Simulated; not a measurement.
## Monolayer T-CdI2: surface electronic structure

Wanted: the bands by layer, the work function or ionisation potential, and valence spectra of monolayer T-CdI2.

Method: DFT, PBEsol, plane-wave PAW, default files, scalar-relativistic, in the first sound run; inputs show where later runs differ.

This is a report of a sequence of runs, with most program output left out.

### 1. The structure

The cell holds 3 atoms: 2 I and 1 Cd. Cell: a = 4.332 Å, b = 4.332 Å, c = 18.456 Å, α = 90.0°, β = 90.0°, γ = 120.0°. It derives from CdI2. How the cell was made: sheets cut from a layered crystal; 1 sheet. Regions: L1, 1 atom (1 I); L2, 1 atom (1 Cd); L3, 1 atom (1 I). Vacuum lies along c.

### 2. Relaxing the atoms

Levels and vacuum steps follow bond lengths, so the atoms are relaxed first. A dispersion term is on.

The input, input.yaml:

```yaml
crystal:
  lattice:
    - [4.332251713, 0.0, 0.0]
    - [-2.166125857, 3.751840039, 0.0]
    - [0.0, 0.0, 18.4559570948]
  atoms:
    - { symbol: I, position: [0.0, 0.0, 0.593627144] }
    - { symbol: Cd, position: [0.333333333, 0.666666667, 0.499992838] }
    - { symbol: I, position: [0.666666667, 0.333333333, 0.406372856] }
kpoints:
  mp_grid: { grid: [6, 6, 1] }
scf:
  occupations: { method: fermi_dirac, width: 0.02 }
  n_extra_bands: 8
hamiltonian:
  xc: pbesol
  pseudopotentials: { kind: paw }
  dispersion: d3bj
output:
  forces: true
  write_potential: true
  volumetric_format: []
relax:
  f_tol: 0.03
  max_steps: 45
```

Command:

```
dft run input.yaml --threads 2 --pin off --max-ram 4096MiB --backend cpu --events-out ev --progress --plain --runs-dir out
```

Wall time 7.7 s (2 threads of Arm Neoverse V2, shared host); peak memory 0.52 GiB; 14 s of CPU time.

Relaxation path:

```
step  energy less that of the first step (eV)  largest force component (eV/Å)
   1                                   0.0000                          0.3849
   2                                  -0.0223                          0.2387
   3                                  -0.0332                          0.0246
   4                                  -0.0332                          0.0248
```

Forces are held to the 12 operations that the run works with; a distortion that breaks them can't arise in this run.

The atoms that moved most (Å):

```
atom     dx     dy      dz  length
  I1  0.000  0.000  -0.090   0.090
  I3  0.000  0.000   0.090   0.090
```

Final coordinates:

```xyz
3
Lattice="4.3323 0.0000 0.0000 -2.1661 3.7518 0.0000 0.0000 0.0000 18.4560" Properties=species:S:1:pos:R:3
I     0.0000    0.0000   10.8664
Cd    0.0000    2.5012    9.2280
I     2.1661    1.2506    7.5896
```

Numbers from this step:

```
free energy                                                         : -23050.8780 eV
Fermi energy                                                        : -0.7405 eV
symmetry operations                                                 : 12
gap on the k-mesh                                                   : 2.582 eV
ionisation potential, upper face                                    : 6.477 eV
upper vacuum level less the lowest empty level (Kohn–Sham affinity) : 3.895 eV
ionisation potential, lower face                                    : 6.477 eV
```

The relaxation ends 11 meV an atom lower, with a largest force component of 0.025 eV/Å.

### 3. Layer-resolved bands, DOS and potential

The main run: bands along the zone's path, the projected DOS and the planar potential.

The input, input.yaml:

```yaml
crystal:
  lattice:
    - [4.332251713, 3.0e-10, 0.0]
    - [-2.1661258567, 3.7518400389, 0.0]
    - [0.0, 0.0, 18.4559570948]
  atoms:
    - { symbol: I, position: [0.0, 0.0, 0.5887722699] }
    - { symbol: Cd, position: [0.3333333333, 0.6666666667, 0.5] }
    - { symbol: I, position: [0.6666666667, 0.3333333333, 0.4112277301] }
kpoints:
  mp_grid: { grid: [6, 6, 1] }
scf:
  occupations: { method: fermi_dirac, width: 0.02 }
  n_extra_bands: 8
hamiltonian:
  xc: pbesol
  pseudopotentials: { kind: paw }
output:
  forces: true
  write_potential: true
  volumetric_format: []
  efg: { contact_densities: true }
  dos:
    projected: true
    de: 0.05
    e_range: [-30, 12]
    method: { smearing: { sigma: 0.12, scheme: gaussian } }
  eigenstates:
    kpoints:
      - [0.33333333, 0.33333333, 0.0]
      - [0.31666667, 0.31666667, 0.0]
      - [0.3, 0.3, 0.0]
      - [0.28333333, 0.28333333, 0.0]
      - [0.26666667, 0.26666667, 0.0]
      - [0.25, 0.25, 0.0]
      # [... 40 more points ...]
      - [0.36666667, 0.26666667, 0.0]
      - [0.35, 0.3, 0.0]
    e_range: [-8.0, 6.0]
    unfold:
      supercell_matrix: [[1, 0, 0], [0, 1, 0], [0, 0, 1]]
      layers:
        axis: 3
        edges: [0.189641, 0.429778, 0.453183, 0.546817, 0.570222, 0.810359]
```

Wall time 14 s (2 threads); peak memory 0.62 GiB; 27 s of CPU time.

This step gave:

```yaml
free_energy: -23050.2708 eV
zero_of_energy: valence-band maximum
share_of_occupied_states_in_no_projected_shell: 0.0094 of the occupied states in the window
```

A(k,E), total over k along the path and E. Zero: valence-band maximum.

Ten even steps from '_' (0.01 eV⁻¹) to '@' (4.79 eV⁻¹), each cell a mean:
```
::::------====----==##@@@@@@##++====--::::::::......::==--::
________....--====----::....::--::................::..______
________________..::::______..::::::::....::::::..__________
____________________..::::::..______________________________
______________..____________________________________________
::::::::::::::::::::::......::::::::::....__________::::::::
______________________..::..__________....::::::::::..______
____________________________________________________________
____________________________________________________________
____________________________________________________________
________________....::------::::::................__________
======----==++**####%%@@@@@@@@##++================++========
......::--==--::==++==::::::==++++++++--::..................
..::----::::--++--..__________..::::::--============----::..
**++========::..__________________..::::..________..::--++**
::::::....____________________________..::::::::::::::::::::
____......::::::::::::::::::::::::::::::..........__________
::::::....______________________________..::::::::::::::::::
____________________________________________________________
____________________________________________________________
____________________________________________________________
____________________________________________________________
```
Columns: k along the path (Å⁻¹) from 0 to 2.29; rows upwards: E (eV) from -6.40 to 6.38.

A(k,E), top over k along the path and E. Zero: valence-band maximum.

Ten even steps from '0' (0.00 eV⁻¹) to '9' (1.56 eV⁻¹), each cell a mean:
```
222234333356765443222211112322
000001243221112211111111121000
000000001210001222111111100000
000000000012221000000000000000
000000000000000000000000000000
111111111111001111110000001111
000000000001110000001111110000
000000000000000000000000000000
000000000000000000000000000000
000000000000000000000000000000
000000001123332221111111100000
444334567789998754444444454444
111234323542223555432111111111
122222343100000122234444443221
543333210000000001221000012345
111110000000000000011222222221
000011111111111111111000000000
111100000000000000001111111111
000000000000000000000000000000
000000000000000000000000000000
000000000000000000000000000000
000000000000000000000000000000
```
Columns: k along the path (Å⁻¹) from 0 to 2.29; rows upwards: E (eV) from -6.40 to 6.38.

A(k,E), middle over k along the path and E. Zero: valence-band maximum.

Ten even steps from '_' (0.00 eV⁻¹) to '@' (1.28 eV⁻¹), each cell a mean:
```
==========++==--::--**@@@@@@##==----::::::::::......--++====
________..::--++==----::..::----::................::..______
________________..::..______..::::::::............__________
____________________..::::::..______________________________
__________........__________________________________________
--------------::------::....----------::..________..::------
______________________::::::..________..::--------::..______
____________________________________________________________
____________________________________________________________
____________________________________________________________
____________________..............__________________________
==------------======++******++++------------------------====
........::::::::--==--::..::----------::::..................
......::::::--==::______________::::..::--==========--::....
++========--::____________________..::::..________..::--==++
::::::....______..................____..::::::::::::::::::::
........::------------------------------::..................
------::....__________________________..::------------------
____________________________________________________________
____________________________________________________________
____________________________________________________________
____________________________________________________________
```
Columns: k along the path (Å⁻¹) from 0 to 2.29; rows upwards: E (eV) from -6.40 to 6.38.

Peaks of A(k,E) at the labelled points: for each region the eleven nearest the zero at most, each over 6 % of that point's highest, and the highest may be left out; weight and spread sum the levels within three half widths or 0.3 eV, so near peaks share levels. Peaks of the spectral function, the first 40 of 51 rows:

```
point  weight on  E (eV)  A (1/eV)  weight near the peak  rms spread of levels (eV)
    K      total   -3.68     2.194                     1                          0
    K      total   -2.26     4.544                     3                      0.195
    K      total   -1.86     2.691                     3                      0.195
    K      total    -0.4     4.302                     2                          0
    K      total    3.34     2.141                     1                          0
    K        top   -3.68     0.451                 0.203                          0
    K        top   -2.26      1.24                 0.883                      0.202
    K        top   -1.86     0.885                 0.883                      0.202
    K        top    -0.4     1.345                 0.626                          0
    K        top    3.34      0.56                 0.261                          0
    K     middle   -3.68     0.819                 0.378                          0
    K     middle   -2.26     1.318                 0.703                      0.145
    K     middle    -0.4     0.989                 0.459                          0
    K     middle    3.34     0.792                  0.37                          0
    Γ      total   -3.06     2.158                     1                          0
    Γ      total   -0.32     5.763                     5                      0.201
    Γ      total   -0.06     5.376                     4                      0.143
    Γ      total    2.84     2.188                     1                          0
    Γ      total    4.36      2.22                     1                          0
    Γ      total    6.14     8.208                     4                      0.032
    Γ        top   -3.06     0.515                 0.237                          0
    Γ        top   -0.32     1.899                 1.626                      0.197
    Γ        top   -0.06     1.783                 1.335                      0.143
    Γ        top    2.84     0.462                 0.209                          0
    Γ        top    4.36     0.576                 0.261                          0
    Γ        top    6.14     1.871                 0.927                      0.036
    Γ     middle   -3.06     0.904                 0.423                          0
    Γ     middle   -0.54     0.771                 0.521                      0.122
    Γ     middle   -0.32     0.854                 0.829                      0.219
    Γ     middle   -0.06     0.825                  0.57                      0.143
    Γ     middle    2.84      0.79                 0.366                          0
    Γ     middle    4.36     0.534                 0.239                          0
    Γ     middle    6.12     2.289                 1.086                      0.015
    M      total   -3.76     2.192                     1                          0
    M      total   -2.74     2.231                     1                          0
    M      total   -1.36     3.963                     2                      0.048
    M      total    -0.2     3.405                     2                       0.08
    M      total    2.58     2.158                     1                          0
    M      total    5.16     2.191                     1                          0
    M        top   -3.76     0.479                 0.216                          0
```

The DOS has structure finer than the step of the table below, so its rows give means over 0.5 eV, whole bins alone (the curve runs from -13.7 to 7.42 eV). Peaks (eV: height): total -11.28: 12.4, -7.18: 30.7, 6.42: 8.41, 7.12: 9.18; I 5p -2.48: 3.08, -1.88: 4.48, -1.28: 6.74, -0.48: 7.51; Cd 4d -7.18: 30.1; I 5s -11.28: 11.9; Cd 5s -11.78: 0.222, -3.68: 1.47, 3.12: 1.69, 3.32: 1.62.

* holds the states left over by the projection beside any projected weight of its own. Table of DOS by E, zero at the valence-band maximum; means over each step; values in states/eV/cell:

```
E (eV)    total     I 5p    Cd 4d     I 5s    Cd 5s   Cd 5p*
 -12.5        0        0        0   1.4e-5   2.8e-6        0
 -12.0    0.449  0.00400   4.6e-4    0.382   0.0621   3.3e-4
 -11.5     5.05   0.0303    0.108     4.74    0.171  0.00802
 -11.0     2.50  0.00702   0.0817     2.39  0.00994  0.00442
 -10.5        0        0        0        0        0        0
 -10.0        0        0        0        0        0        0
  -9.5        0        0        0        0        0        0
  -9.0        0        0        0        0        0        0
  -8.5        0        0        0        0        0        0
  -8.0   5.6e-4   1.7e-5   5.4e-4        0        0        0
  -7.5     8.10    0.172     7.88   0.0377  0.00290  0.00663
  -7.0     11.9    0.158     11.6    0.142  0.00626  0.00702
  -6.5  0.00220   4.5e-5  0.00204   1.1e-4   4.9e-6        0
  -6.0        0        0        0        0        0        0
  -5.5        0        0        0        0        0        0
  -5.0        0        0        0        0        0        0
  -4.5        0        0        0        0        0        0
  -4.0    0.457    0.268  0.00625  0.00706    0.173  0.00265
  -3.5     2.57     1.50   0.0257   0.0910    0.931   0.0181
  -3.0     1.15    0.774   0.0108   0.0767    0.275   0.0135
  -2.5     2.21     2.10   0.0181  0.00992   1.5e-4   0.0765
  -2.0     2.31     2.19   0.0236  0.00522  0.00907   0.0878
  -1.5     3.44     3.28   0.0205  0.00545   0.0125    0.124
  -1.0     2.13     2.04   0.0157  0.00336  0.00544   0.0700
  -0.5     6.16     5.96    0.119  0.00495  0.00876   0.0703
   0.0     3.55     3.45   0.0875   4.2e-4   4.6e-4   0.0125
   0.5  0.00623  0.00605   1.6e-4        0        0   1.7e-5
   1.0        0        0        0        0        0        0
   1.5        0        0        0        0        0        0
   2.0   3.3e-4   1.2e-4        0        0   1.8e-4   3.0e-5
   2.5    0.366    0.128   6.7e-4  0.00512    0.197   0.0341
   3.0     2.17    0.819  0.00206   0.0338     1.10    0.214
   3.5     1.46    0.562  0.00103   0.0416    0.743    0.113
   4.0   0.0181   1.1e-4        0   4.9e-5   1.0e-4   0.0178
   4.5   0.0972   2.2e-4        0   2.5e-4   6.2e-5   0.0967
   5.0     1.28   0.0282   7.0e-5  0.00404   0.0291     1.22
   5.5    0.860   0.0238   1.1e-4  0.00181   0.0179    0.816
   6.0     3.54   0.0950   4.0e-4  0.00490   0.0522     3.39
   6.5     5.40    0.105   7.8e-4  0.00141  0.00710     5.29
   7.0     5.75   0.0977   7.2e-4  0.00132   0.0176     5.63
```

Sums over each group's atoms; a table of it gives point samples, which can step over narrow peaks. The DOS of the group by E, zero at the valence-band maximum; values in states/eV:

```
E (eV)  layer 2: Cd 4d  layer 1: I 5p  layer 3: I 5p  layer 1: I 5s  layer 3: I 5s  layer 2: Cd 5s
   -13               0              0              0              0              0               0
   -12          2.0e-4        0.00102        0.00102          0.102          0.102          0.0350
   -11          0.0231         7.3e-4         7.3e-4          0.312          0.312          9.6e-4
   -10               0              0              0              0              0               0
    -9               0              0              0              0              0               0
    -8               0              0              0              0              0               0
    -7            9.39         0.0627         0.0627         0.0907         0.0907         0.00667
    -6               0              0              0              0              0               0
    -5               0              0              0              0              0               0
    -4         0.00265         0.0533         0.0533        0.00136        0.00136          0.0685
    -3          0.0137          0.380          0.380         0.0444         0.0444           0.288
    -2          0.0163          0.740          0.740        0.00151        0.00151         0.00639
    -1         0.00536          0.382          0.382         4.3e-4         4.3e-4         0.00161
     0          0.0969           1.77           1.77         8.7e-5         8.7e-5          1.6e-4
     1               0              0              0              0              0               0
     2               0              0              0              0              0          8.3e-6
     3         0.00235          0.442          0.442         0.0169         0.0169            1.19
     4               0         5.1e-6         5.1e-6         7.4e-6         7.4e-6               0
     5          5.3e-5         0.0128         0.0128        0.00229        0.00229          0.0261
     6          5.0e-4         0.0658         0.0658        0.00375        0.00375          0.0865
     7          8.0e-4         0.0552         0.0552         4.6e-4         4.6e-4          0.0111
```

This run's widths, added to any smearing of the DOS itself: Gaussian 0.6 eV, Lorentzian 0.05 eV plus 0.03 an eV of depth. Intensity against binding energy, zero at the valence-band maximum; values in % of the maximum within 13 eV:

```
binding energy (eV)  21.2 eV   60 eV  100 eV  1486.7 eV  5414.7 eV
               -1.0    0.864  0.0961   0.166      0.252      0.774
               -0.5     6.88   0.342   0.790       1.52       5.35
                0.0     63.2    2.52    6.49       13.3       48.0
                0.5     93.9    3.52    9.45       19.6       71.2
                1.0     53.5    1.79    5.22       11.0       40.6
                1.5     57.2    1.83    5.52       11.7       43.5
                2.0     41.3    1.45    4.16       8.61       31.7
                2.5     32.3    1.21    3.49       6.89       25.5
                3.0     19.5    1.00    3.43       5.12       20.1
                3.5     21.6    1.28    4.63       6.36       25.7
                4.0     8.98   0.825    2.17       2.93       10.9
                4.5     1.27   0.650   0.859      0.950       2.10
                5.0    0.483   0.927    1.03       1.05       1.56
                5.5    0.296    1.58    1.67       1.67       2.04
                6.0    0.207    3.48    3.58       3.56       3.90
                6.5        -    16.0    16.1       16.1       16.5
                7.0        -    81.3    81.4       81.3       81.6
                7.5        -    71.3    71.2       71.3       71.3
                8.0        -    12.6    12.8       12.7       13.2
                8.5        -    3.12    3.37       3.26       4.00
                9.0        -    1.51    1.89       1.70       2.80
                9.5        -   0.948    1.58       1.26       3.07
               10.0        -   0.758    2.03       1.39       5.01
               10.5        -    1.04    5.24       3.10       15.0
               11.0        -    3.13    21.7       12.2       64.5
               11.5        -    3.80    28.1       15.7       84.5
               12.0        -    1.35    9.78       5.52       29.5
               12.5        -   0.448    2.56       1.49       7.49
               13.0        -   0.249    1.09      0.668       3.07
               13.5        -   0.176   0.645      0.410       1.75
```

[end of part 1 of 3]

[Logs are printed without paths, hosts, clocks, repeated set-up lines and the standing remarks that a program may print on its own settings, such as how far it seeks lower states.]

[Hosts, paths, dates, database ids (printed as entryN), source tags and the programs' standing remarks are cut or masked in the printed files.]

[Maps of the electrostatic potential energy from the program leave out the sawtooth potential of an applied field or a dipole correction, so their vacuum need not be flat; work functions include it.]
